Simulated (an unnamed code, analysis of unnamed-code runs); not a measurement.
## Hf_Al in AlN (F-43m), charge −1

Aim: the structure, spin and electronic states of Hf_Al in AlN (F-43m) with charge −1. The model is a cell of 54 host atoms with 1 Al taken out and 1 Hf put in.

Calculated with the unnamed code; plane-wave PAW DFT, PBE; relaxation and single points of a defect supercell at fixed charge in a uniform background.

## 1. Set-up

The cell holds 54 atoms: 26 Al, 27 N and 1 Hf. Its edges and angles: a = 9.339 Å, b = 9.339 Å, c = 9.339 Å, α = 60.0°, β = 60.0°, γ = 60.0°. It derives from AlN (space group F-43m). Nearest the centre at fractional (0.333, 0.667, 0.667): Hf35 at 0.00 Å, N30 at 1.91 Å, N18 at 1.91 Å, N36 at 1.91 Å, N34 at 1.91 Å, Al29 at 3.11 Å, Al17 at 3.11 Å, Al21 at 3.11 Å. The cell carries charge −1.

Structure file:

```xyz
54
Lattice="0.0000 6.6037 6.6037 6.6037 0.0000 6.6037 6.6037 6.6037 0.0000" Properties=species:S:1:pos:R:3 pbc="T T T"
Al    0.0000    0.0000    0.0000
N     1.1006    1.1006    1.1006
Al    2.2012    2.2012    0.0000
N     3.3019    3.3019    1.1006
Al    4.4025    4.4025    0.0000
N     5.5031    5.5031    1.1006
Al    2.2012    0.0000    2.2012
N     3.3019    1.1006    3.3019
Al    4.4025    2.2012    2.2012
N     5.5031    3.3019    3.3019
Al    6.6037    4.4025    2.2012
N     7.7044    5.5031    3.3019
Al    4.4025    0.0000    4.4025
N     5.5031    1.1006    5.5031
Al    6.6037    2.2012    4.4025
N     7.7044    3.3019    5.5031
Al    8.8050    4.4025    4.4025
N     9.9056    5.5031    5.5031
Al    0.0000    2.2012    2.2012
N     1.1006    3.3019    3.3019
Al    2.2012    4.4025    2.2012
N     3.3019    5.5031    3.3019
Al    4.4025    6.6037    2.2012
N     5.5031    7.7044    3.3019
Al    2.2012    2.2012    4.4025
N     3.3019    3.3019    5.5031
Al    4.4025    4.4025    4.4025
N     5.5031    5.5031    5.5031
Al    6.6037    6.6037    4.4025
N     7.7044    7.7044    5.5031
Al    4.4025    2.2012    6.6037
N     5.5031    3.3019    7.7044
Al    6.6037    4.4025    6.6037
N     7.7044    5.5031    7.7044
Hf    8.8050    6.6037    6.6037
N     9.9056    7.7044    7.7044
Al    0.0000    4.4025    4.4025
N     1.1006    5.5031    5.5031
Al    2.2012    6.6037    4.4025
N     3.3019    7.7044    5.5031
Al    4.4025    8.8050    4.4025
N     5.5031    9.9056    5.5031
Al    2.2012    4.4025    6.6037
N     3.3019    5.5031    7.7044
Al    4.4025    6.6037    6.6037
N     5.5031    7.7044    7.7044
Al    6.6037    8.8050    6.6037
N     7.7044    9.9056    7.7044
Al    4.4025    4.4025    8.8050
N     5.5031    5.5031    9.9056
Al    6.6037    6.6037    8.8050
N     7.7044    7.7044    9.9056
Al    8.8050    8.8050    8.8050
N     9.9056    9.9056    9.9056
```

Known beforehand: the electronic dielectric constant, 4.64, and the static one, 8.51, computed on the host (DFPT, PBEsol, on the r2SCAN cell), and a cell off the functional's own equilibrium shifts the ionic part.

The cell's shortest repeat is 9.3 Å.

## 2. Geometry, PBE

Each atom starts 0.05 Å or so off its site in a random direction: a symmetric start keeps its symmetry, and would miss off-centre moves and Jahn–Teller distortions. Forces are taken at the zone centre alone. The cell holds 1 electron more than the neutral one, with a uniform background that keeps it neutral on the whole.

File qm1.relax_smeared/input.yaml:

```yaml
crystal:
  lattice:
    - [0.0, 6.60374937, 6.60374937]
    - [6.60374937, 0.0, 6.60374937]
    - [6.60374937, 6.60374937, 0.0]
  atoms:
    - { symbol: Al, position: [0.0, 0.0, 0.0] }
    - { symbol: "N", position: [0.08333333, 0.08333333, 0.08333333] }
    - { symbol: Al, position: [0.0, 0.0, 0.33333333] }
    - { symbol: "N", position: [0.08333333, 0.08333333, 0.41666667] }
    - { symbol: Al, position: [0.0, 0.0, 0.66666667] }
    - { symbol: "N", position: [0.08333333, 0.08333333, 0.75] }
    - { symbol: Al, position: [0.0, 0.33333333, 0.0] }
    - { symbol: "N", position: [0.08333333, 0.41666667, 0.08333333] }
    - { symbol: Al, position: [0.0, 0.33333333, 0.33333333] }
    - { symbol: "N", position: [0.08333333, 0.41666667, 0.41666667] }
    - { symbol: Al, position: [0.0, 0.33333333, 0.66666667] }
    - { symbol: "N", position: [0.08333333, 0.41666667, 0.75] }
    - { symbol: Al, position: [0.0, 0.66666667, 0.0] }
    - { symbol: "N", position: [0.08333333, 0.75, 0.08333333] }
    - { symbol: Al, position: [0.0, 0.66666667, 0.33333333] }
    - { symbol: "N", position: [0.08333333, 0.75, 0.41666667] }
    - { symbol: Al, position: [0.0, 0.66666667, 0.66666667] }
    - { symbol: "N", position: [0.08333333, 0.75, 0.75] }
    - { symbol: Al, position: [0.33333333, 0.0, 0.0] }
    - { symbol: "N", position: [0.41666667, 0.08333333, 0.08333333] }
    - { symbol: Al, position: [0.33333333, 0.0, 0.33333333] }
    - { symbol: "N", position: [0.41666667, 0.08333333, 0.41666667] }
    - { symbol: Al, position: [0.33333333, 0.0, 0.66666667] }
    - { symbol: "N", position: [0.41666667, 0.08333333, 0.75] }
    - { symbol: Al, position: [0.33333333, 0.33333333, 0.0] }
    - { symbol: "N", position: [0.41666667, 0.41666667, 0.08333333] }
    - { symbol: Al, position: [0.33333333, 0.33333333, 0.33333333] }
    - { symbol: "N", position: [0.41666667, 0.41666667, 0.41666667] }
    - { symbol: Al, position: [0.33333333, 0.33333333, 0.66666667] }
    - { symbol: "N", position: [0.41666667, 0.41666667, 0.75] }
    - { symbol: Al, position: [0.33333333, 0.66666667, 0.0] }
    - { symbol: "N", position: [0.41666667, 0.75, 0.08333333] }
    - { symbol: Al, position: [0.33333333, 0.66666667, 0.33333333] }
    - { symbol: "N", position: [0.41666667, 0.75, 0.41666667] }
    - { symbol: Hf, position: [0.33333333, 0.66666667, 0.66666667] }
    - { symbol: "N", position: [0.41666667, 0.75, 0.75] }
    - { symbol: Al, position: [0.66666667, 0.0, 0.0] }
    - { symbol: "N", position: [0.75, 0.08333333, 0.08333333] }
    - { symbol: Al, position: [0.66666667, 0.0, 0.33333333] }
    - { symbol: "N", position: [0.75, 0.08333333, 0.41666667] }
    - { symbol: Al, position: [0.66666667, 0.0, 0.66666667] }
    - { symbol: "N", position: [0.75, 0.08333333, 0.75] }
    - { symbol: Al, position: [0.66666667, 0.33333333, 0.0] }
    - { symbol: "N", position: [0.75, 0.41666667, 0.08333333] }
    - { symbol: Al, position: [0.66666667, 0.33333333, 0.33333333] }
    - { symbol: "N", position: [0.75, 0.41666667, 0.41666667] }
    - { symbol: Al, position: [0.66666667, 0.33333333, 0.66666667] }
    - { symbol: "N", position: [0.75, 0.41666667, 0.75] }
    - { symbol: Al, position: [0.66666667, 0.66666667, 0.0] }
    - { symbol: "N", position: [0.75, 0.75, 0.08333333] }
    - { symbol: Al, position: [0.66666667, 0.66666667, 0.33333333] }
    - { symbol: "N", position: [0.75, 0.75, 0.41666667] }
    - { symbol: Al, position: [0.66666667, 0.66666667, 0.66666667] }
    - { symbol: "N", position: [0.75, 0.75, 0.75] }
  host:
    repeats: [3, 3, 3]
    atoms:
      - { symbol: Al, position: [0.0, 0.0, 0.0] }
      - { symbol: "N", position: [0.25, 0.25, 0.25] }
total_charge: -1
basis:
  ecutwfc: 420
  xc_grid: 2
hamiltonian:
  xc: pbe
  pseudopotentials: { kind: paw, paw: { folder: soft_1 } }
kpoints:
  mp_grid: { grid: [1, 1, 1] }
scf:
  occupations: { method: fermi_dirac, width: 0.01 }
  max_iter: 60
output:
  forces: true
  charged_corrections:
    epsilon: 4.64
    static_epsilon: 8.51
    defect_position: [0.333333, 0.666667, 0.666667]
relax:
  f_tol: 0.01
  max_steps: 80
  random_displacement: { amplitude: 0.05, seed: 5149 }
checkpoint:
  write: "../qm1.relax_smeared.run"
  compress: false
  write_wavefunctions: true
  write_every: 100000
```

Command:

```sh
> dft run input.yaml --threads 4 --pin off --max-ram 7536MiB --backend cpu --events-out ev --progress --plain --runs-dir out
```

Numbers of over 12 decimals in the logs are rounded to 6 here.

The program printed:

```text
[... repeated set-up lines and file paths are left out, and long positions are rounded to six places ...]
Engine: dft, aarch64-unknown-linux-gnu
Pseudopotentials: kind: paw
Pseudopotential: Al, paw, valence charge 3, recommended cutoff 420 eV (normal), soft_1/Al.paw
Pseudopotential: N, paw, valence charge 5, recommended cutoff 420 eV (normal), soft_1/N.paw
Pseudopotential: Hf, paw, valence charge 26, recommended cutoff 420 eV (normal), soft_1/Hf.paw
Functional definition: PBE
  parameter kappa = 0.804
  parameter beta = 0.066725
  exchange = pbe_x(kappa = kappa, mu = beta*pi^2/3)
  correlation = pbe_c(beta = beta)
Crystal: 54 atoms, lattice volume = 575.972 Å³
Basis set: ecut = 420 eV, 11191 PW (Γ), exchange–correlation on 128×128×128 points (8 copies of the dense FFT grid, shifted against one another)
Bands: 174, of which v1, the nominal top of the filled ones, is band 120 counted from 1 (119 counted from 0)
Symmetry: 1 space group operations
k-points: 1
Non-local potential: Al, projectors of the file, l = 0: 2, l = 1: 2, l = 2: 1
Non-local potential: N, projectors of the file, l = 0: 2, l = 1: 2, l = 2: 1
Non-local potential: Hf, projectors of the file, l = 0: 3, l = 1: 2, l = 2: 2, l = 3: 3
PAW form: soft (Blöchl's): semilocal exchange-correlation on the pseudo side does not see the compensation charge
PAW one-centre angular grid: Al, 110 points (default); XC on 64 Gauss nodes
PAW one-centre angular grid: N, 110 points (default); XC on 64 Gauss nodes
PAW one-centre angular grid: Hf, 590 points (default); XC on 64 Gauss nodes
Initial density: superposition of atomic densities (chi_scale 0.1, normalization cell, long waves kept (reshape's long-wave potential 0.43 eV rms))
Initial wavefunctions: pseudopotential atomic-orbital guess
Functional: x = pbe(κ = 0.804, μ = 0.219515), c = pbe(β = 0.066725)
SCF iter   1: F=—  HF=-40167.691473 eV  |F-HF|=—  |Δ(HF+E_count)|=         —  Δρ=1.38e-1  dr2=1.81e2  ethr=3.10e-3  ⟨swp⟩=6.0  Hψ=767  notcnv=0  defer=23
preconditioner: auto → Resta (q_TF=auto, 2.358 Å⁻¹)  ε∞=3.7  [insulator: Δε(μ)=0.118 eV  Ē_g=14.428 eV  σ=0.010 eV  W_gap=0.99  n_scr=136 (ndim 8)  ℏωp=23.6 eV  f_vac=0.000  D(μ)=1.10/eV (n_scr^D=0)  ε∞_Penn≈3.7]
SCF iter   2: F=—  HF=-40123.229814 eV  |F-HF|=—  |Δ(HF+E_count)|=    4.45e1  Δρ=4.97e-2  dr2=1.87e1  ethr=3.10e-3  ⟨swp⟩=3.0  Hψ=330  notcnv=0  defer=49
SCF iter   3: F=—  HF=-40118.488935 eV  |F-HF|=—  |Δ(HF+E_count)|=    4.74e0  Δρ=2.04e-2  dr2=1.98e0  ethr=3.10e-3  ⟨swp⟩=3.0  Hψ=429  notcnv=0  defer=48
SCF iter   4: F=—  HF=-40117.886436 eV  |F-HF|=—  |Δ(HF+E_count)|=   6.02e-1  Δρ=9.90e-3  dr2=3.74e-1  ethr=8.24e-4  ⟨swp⟩=5.0  Hψ=436  notcnv=0  defer=48
SCF iter   5: F=—  HF=-40117.851863 eV  |F-HF|=—  |Δ(HF+E_count)|=   3.46e-2  Δρ=1.96e-3  dr2=1.76e-2  ethr=1.56e-4  ⟨swp⟩=3.0  Hψ=227  notcnv=0  defer=48
SCF iter   6: F=—  HF=-40117.853176 eV  |F-HF|=—  |Δ(HF+E_count)|=   1.31e-3  Δρ=6.22e-4  dr2=1.57e-3  ethr=7.32e-6  ⟨swp⟩=3.0  Hψ=253  notcnv=0  defer=48
SCF iter   7: F=—  HF=-40117.854531 eV  |F-HF|=—  |Δ(HF+E_count)|=   1.36e-3  Δρ=1.58e-4  dr2=1.56e-4  ethr=6.54e-7  ⟨swp⟩=2.0  Hψ=294  notcnv=0  defer=48
SCF iter   8: F=—  HF=-40117.854603 eV  |F-HF|=—  |Δ(HF+E_count)|=   7.13e-5  Δρ=3.73e-5  dr2=1.21e-5  ethr=6.49e-8  ⟨swp⟩=2.0  Hψ=246  notcnv=0  defer=48
SCF iter   9: F=-40117.854601 eV  HF=-40117.854602 eV  |F-HF|=1.06e-6  |Δ(HF+E_count)|=   6.14e-7  Δρ=1.26e-5  dr2=9.89e-7  ethr=1.04e-9  ⟨swp⟩=4.0  Hψ=535  notcnv=0
SCF 1 converged in 9 iterations: F = -40117.854601 eV  dr2 = 9.89e-7
  greatest PAW one-centre occupation: 0.999 electrons in one spin orbital (limit 2), on the Hf atom at site 34 (counted from 0), in its partial waves of l = 0
relax step   1: F+E_penalty+E_count = -40117.85460098 eV  Δ(F+E_penalty+E_count) = +0.000e0 eV  max|allowed force component| = 3.321e0 eV/Å  Δτ_max = 0.0000 Å  (9 SCF iters, dr2 threshold 2.50e-6 eV, accepted)
[... the SCF cycles and remarks between the steps are left out from here to the last step ...]
relax step   2: F+E_penalty+E_count = -40119.77477935 eV  Δ(F+E_penalty+E_count) = -1.920e0 eV  max|allowed force component| = 9.683e-1 eV/Å  Δτ_max = 0.1179 Å  (7 SCF iters, dr2 threshold 1.00e-4 eV, accepted)
relax step   3: F+E_penalty+E_count = -40120.20033536 eV  Δ(F+E_penalty+E_count) = -4.256e-1 eV  max|allowed force component| = 4.508e-2 eV/Å  Δτ_max = 0.0442 Å  (5 SCF iters, dr2 threshold 5.86e-5 eV, accepted)
relax step   4: F+E_penalty+E_count = -40120.20035200 eV  Δ(F+E_penalty+E_count) = -1.664e-5 eV  max|allowed force component| = 4.499e-2 eV/Å  Δτ_max = 0.0000 Å  (5 SCF iters, accepted)
relax step   5: F+E_penalty+E_count = -40120.20125199 eV  Δ(F+E_penalty+E_count) = -9.000e-4 eV  max|allowed force component| = 4.113e-3 eV/Å  Δτ_max = 0.0062 Å  (6 SCF iters, dr2 threshold 1.27e-7 eV, accepted)
iter 1 solved again at ethr=7.02e-11 eV; its pass at ethr=3.10e-3 eV (dr2=1.68e-7 eV) is discarded
SCF iter   1: F=—  HF=-40120.201633 eV  |F-HF|=—  |Δ(HF+E_count)|=         —  Δρ=6.42e-6  dr2=1.82e-7  ethr=7.02e-11  ⟨swp⟩=2.0  Hψ=568  notcnv=0  defer=43
SCF iter   2: F=—  HF=-40120.201252 eV  |F-HF|=—  |Δ(HF+E_count)|=   3.81e-4  Δρ=3.94e-6  dr2=6.70e-8  ethr=4.17e-11  ⟨swp⟩=2.0  Hψ=548  notcnv=0
SCF iter   3: F=-40120.201252 eV  HF=-40120.201252 eV  |F-HF|=3.70e-9  |Δ(HF+E_count)|=   7.22e-9  Δρ=2.26e-6  dr2=1.98e-8  ethr=2.79e-11  ⟨swp⟩=2.0  Hψ=466  notcnv=0
SCF 6 converged in 3 iterations: F = -40120.201252 eV  dr2 = 1.98e-8
relax step   6: F+E_penalty+E_count = -40120.20125204 eV  Δ(F+E_penalty+E_count) = -5.799e-8 eV  max|allowed force component| = 4.117e-3 eV/Å  Δτ_max = 0.0000 Å  (3 SCF iters, accepted)
NSCF: frozen V_eff on 1 k-points
the band table was solved once a step of the walk had ended and its energy, with any forces and stress, was formed, with the checks that follow a solve (887 applications of the Hamiltonian). They found nothing against the state; [...]
SCF converged after 3 iterations
Free energy (F): -40120.201252 eV
Harris-Foulkes:  -40120.201252 eV  (|F-HF|=3.70e-9)
Internal energy: -40120.201252 eV  (E = F + TS)
E sigma→0 (E₀):  -40120.201252 eV
Fermi energy:    11.405103 eV
--- Per-component energies (eV) ---
  E_band       = 252.326368
  E_kinetic    = 4641.984576
  E_local      = -15989.902207  (includes V_loc(G=0)·N_el)
  E_nonlocal   = 1259.293343
  E_hartree    = 7091.950723
  E_xc         = -2914.584854
  E_vxc        = -3129.029007  (∫ρ·V_xc dr)
  E_paw        = -23373.726294  (= ΣΔE_a)
  E_vpaw       = -713.947090  (= ΣTr[D̂ρ^β])
  E_aug_tail   = 0.023136  (compensation charges beyond the density's cutoff)
  E_ewald      = -10835.239674
  E_smearing   = -0.000000  (= −TS)
  E_closure    = -0.000000  (closes the sum)
  E_deformation_potential = -17.372050  (in the stress; not in F)
  Σ components = -40120.201252   (vs F -40120.201252, Δ=0.00e0)
--- Forces (eV/Å), atoms counted from 1 ---
  atom   1  Al    -0.00019097    -0.00081292     0.00187668
  atom   2  N     -0.00089912     0.00110054    -0.00122282
  [... 15 atoms left out ...]
  atom  18  N     -0.00060857     0.00092112     0.00160358
  [... 4 atoms left out ...]
  atom  23  Al    -0.00086816    -0.00087329    -0.00014015
  [... 1 atom left out ...]
  atom  25  Al     0.00320564    -0.00136726    -0.00327173
  [... 4 atoms left out ...]
  atom  30  N      0.00128042    -0.00052331     0.00213461
  atom  31  Al     0.00077476    -0.00029125     0.00146485
  [... 2 atoms left out ...]
  atom  34  N      0.00070373     0.00042583    -0.00242395
  atom  35  Hf     0.00002849    -0.00115577    -0.00018991
  atom  36  N     -0.00171529    -0.00014536    -0.00177243
  [... 10 atoms left out ...]
  atom  47  Al    -0.00070439    -0.00411693     0.00053416
  [... 5 atoms left out ...]
  atom  53  Al    -0.00009169    -0.00200909     0.00003073
  [... 1 atom left out ...]
  max |Σ_I F_I| component: 2.35e-4 eV/Å
--- Charged-cell corrections in eV (Makov–Payne, q = -1.000 e, ε = 8.510) ---
  F (periodic)     = -40120.201252  (uncorrected; the corrections below are reported, never added to it)
  E_corr1          = +0.293696  (monopole, q²α_M/2εL)
  F Makov-Payne    = -40119.907556  (F + E_corr1; no measured alignment; for a localised charge, not one spread in a band: unchecked)
  no potential alignment in this run, which stands beside a crystal: run the host's input off dft write-host-input, and read the two finished runs by dft place-levels (neither reads a slab, a wire or a sheet, whose cell leaves a vacuum)
--- Band table (eV) ---
  k-point 0: bands = ["-52.6289", "-21.5378", "-21.5376", "-21.5373", [... 166 left out ...] "17.5707", "17.5822", "17.5826", "18.2335"]
--- Relaxed structure (6 steps of the walk, 6 accepted, 0 SCFs on fresh bases) ---
  F+E_penalty+E_count = -40120.20125204 eV   max|allowed force component| = 4.117e-3 eV/Å
  atoms:
    - { symbol: Al, position: [-0.000881, 0.001188, -0.000221] }
    - { symbol: N, position: [0.083716, 0.083637, 0.082179] }
    [... 15 atoms left out ...]
    - { symbol: N, position: [0.067223, 0.755824, 0.754349] }
    [... 4 atoms left out ...]
    - { symbol: Al, position: [0.331953, 0.006179, 0.664471] }
    [... 1 atom left out ...]
    - { symbol: Al, position: [0.331966, 0.330611, 0.004692] }
    [... 4 atoms left out ...]
    - { symbol: N, position: [0.421875, 0.401142, 0.754340] }
    - { symbol: Al, position: [0.331918, 0.665874, 0.004739] }
    [... 2 atoms left out ...]
    - { symbol: N, position: [0.421855, 0.755810, 0.399733] }
    - { symbol: Hf, position: [0.333182, 0.667080, 0.665718] }
    - { symbol: N, position: [0.421826, 0.755807, 0.754350] }
    [... 10 atoms left out ...]
    - { symbol: Al, position: [0.672247, 0.330597, 0.664463] }
    [... 5 atoms left out ...]
    - { symbol: Al, position: [0.672219, 0.665905, 0.664480] }
    [... 1 atom left out ...]
```

Run time: 25 s. Hardware: 4 threads of Arm Neoverse N1, shared host; peak memory 0.71 GiB; 91 s of CPU time.

Relaxation path:

```
step  energy less that of the first step (eV)  largest force component (eV/Å)
   1                                   0.0000                          3.3214
   2                                  -1.9202                          0.9683
   3                                  -2.3457                          0.0451
   4                                  -2.3458                          0.0450
   5                                  -2.3467                          0.0041
   6                                  -2.3467                          0.0041
```

The atoms that moved most (Å, from the sites as typed, ahead of the random displacement, the mean shift of all atoms taken out):

```
atom      dx      dy      dz  length
 N30  -0.071   0.070  -0.070   0.122
 N34  -0.070  -0.070   0.070   0.122
 N18   0.070  -0.070  -0.070   0.122
 N36   0.070   0.070   0.070   0.122
Al47  -0.029   0.030   0.017   0.045
 Al5   0.030  -0.029   0.017   0.045
Al23   0.030  -0.016   0.030   0.045
Al51  -0.029   0.016   0.030   0.045
```

The largest force component ends at 0.0041 eV/Å, within the tolerance of 0.01 eV/Å. The energy fell by 2.35 eV, counted from the randomly displaced start.

Neighbours of Hf35 at the end:

```
atom  distance (Å)
 N30         2.028
 N18         2.028
 N34         2.028
 N36         2.028
Al25         3.154
Al29         3.154
Al17         3.154
Al33         3.154
Al13         3.154
Al47         3.155
Al31         3.155
Al51         3.155
Al53         3.155
 Al5         3.155
Al21         3.155
Al23         3.155
```

[end of part 1 of 2]

[Logs are printed without paths, hosts, clocks, repeated set-up lines and the standing remarks that a program may print on its own settings, such as how far it seeks lower states.]

[Hosts, paths, dates, database ids (printed as entryN), source tags and the programs' standing remarks are cut or masked in the printed files.]

[A defect's name tells the site on which it was built; relaxed atoms can leave that site.]

[For some hosts the program warned that the k-mesh of the response run may be too coarse for force constants and the static dielectric constant; such warnings are not shown here.]
